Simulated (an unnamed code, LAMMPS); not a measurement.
# Settings and their price: liquid aqueous ZnCl2 at 298 K (333 atoms)

Density of this cell: 1.12 g/cm³. The cell holds 333 atoms: 109 O, 218 H, 2 Zn and 4 Cl. Cell: a = 14.933 Å, b = 14.933 Å, c = 14.933 Å, α = 90.0°, β = 90.0°, γ = 90.0°. 109 H2O, 2 Zn2+, 4 Cl- placed at random, at 1.11 g/cm³; overlaps pushed apart, then 10 ps at 398 K with divalent ions of Li, Roberts, Chakravorty and Merz (J. Chem. Theory Comput. 9, 2733 (2013)); Joung-Cheatham ions (J. Phys. Chem. B 112, 9020 (2008)); SPC/E water (Berendsen, Grigera and Straatsma, J. Phys. Chem. 91, 6269 (1987)). Snapshot after 20 ps at 298 K and fixed volume.

Geometry: as built.

Reference run: Kohn-Sham DFT, PBE, PAW (set soft_2), plane waves (unnamed code), cutoff 420 eV, Γ point, gaussian smearing of 0.05 eV.

| Item | Value |
| --- | --- |
| r.m.s. force component | 0.578 eV/Å |
| pressure | -1.162 GPa |
| gap (highest filled to lowest empty level) | 3.552 eV |
| SCF cycles | 9 |
| time | 12 s on 1 × NVIDIA H100 80GB HBM3 with 6 threads of AMD EPYC 7R13 (Zen 3), shared host |

**Question.** The same geometry is run again with each of these changes. How far do the results move, and how long does each run take?
- functional HSE06
- functional r2SCAN (500 eV)
- functional LDA
- functional PBE0
- functional PBEsol

Each row is set against the plane-wave reference (Kohn-Sham DFT, PBE, PAW (set soft_2), plane waves; r.m.s. force component 0.578 eV/Å). Times are for 1 × NVIDIA H100 80GB HBM3 with 6 threads of AMD EPYC 7R13 (Zen 3), shared host. The reference's time includes grids, which some other runs skip.

```tsv
run	Δ force, r.m.s. (meV/Å)	share of r.m.s. force (%)	Δ pressure (GPa)	Δ gap (eV)	cycles	time	host memory (GiB)	planned on the GPU (GiB)
reference	-	-	-	-	9	12 s	1.6	8.6
functional HSE06	351	60.7	-2.29	2.03	16	2.6 min	13	12
functional r2SCAN (500 eV)	261	45.2	-2.33	0.520	10	8.7 s	2.3	11
functional LDA	198	34.3	-1.92	-0.395	10	5.8 s	1.6	8.6
functional PBE0	352	60.9	-2.32	2.80	17	2.9 min	13	12
functional PBEsol	114	19.8	-0.720	-0.0992	10	6 s	1.6	8.6
```

Among the changes of functional, dispersion, potentials or spin set against this reference, functional PBE0 moves the forces most, by 352 meV/Å r.m.s. (61 %). The gap changes by +2.03 eV with HSE06. 

[Logs are printed without paths, hosts, clocks, repeated set-up lines and the standing remarks that a program may print on its own settings, such as how far it seeks lower states.]

[Hosts, paths, dates, database ids (printed as entryN), source tags and the programs' standing remarks are cut or masked in the printed files.]
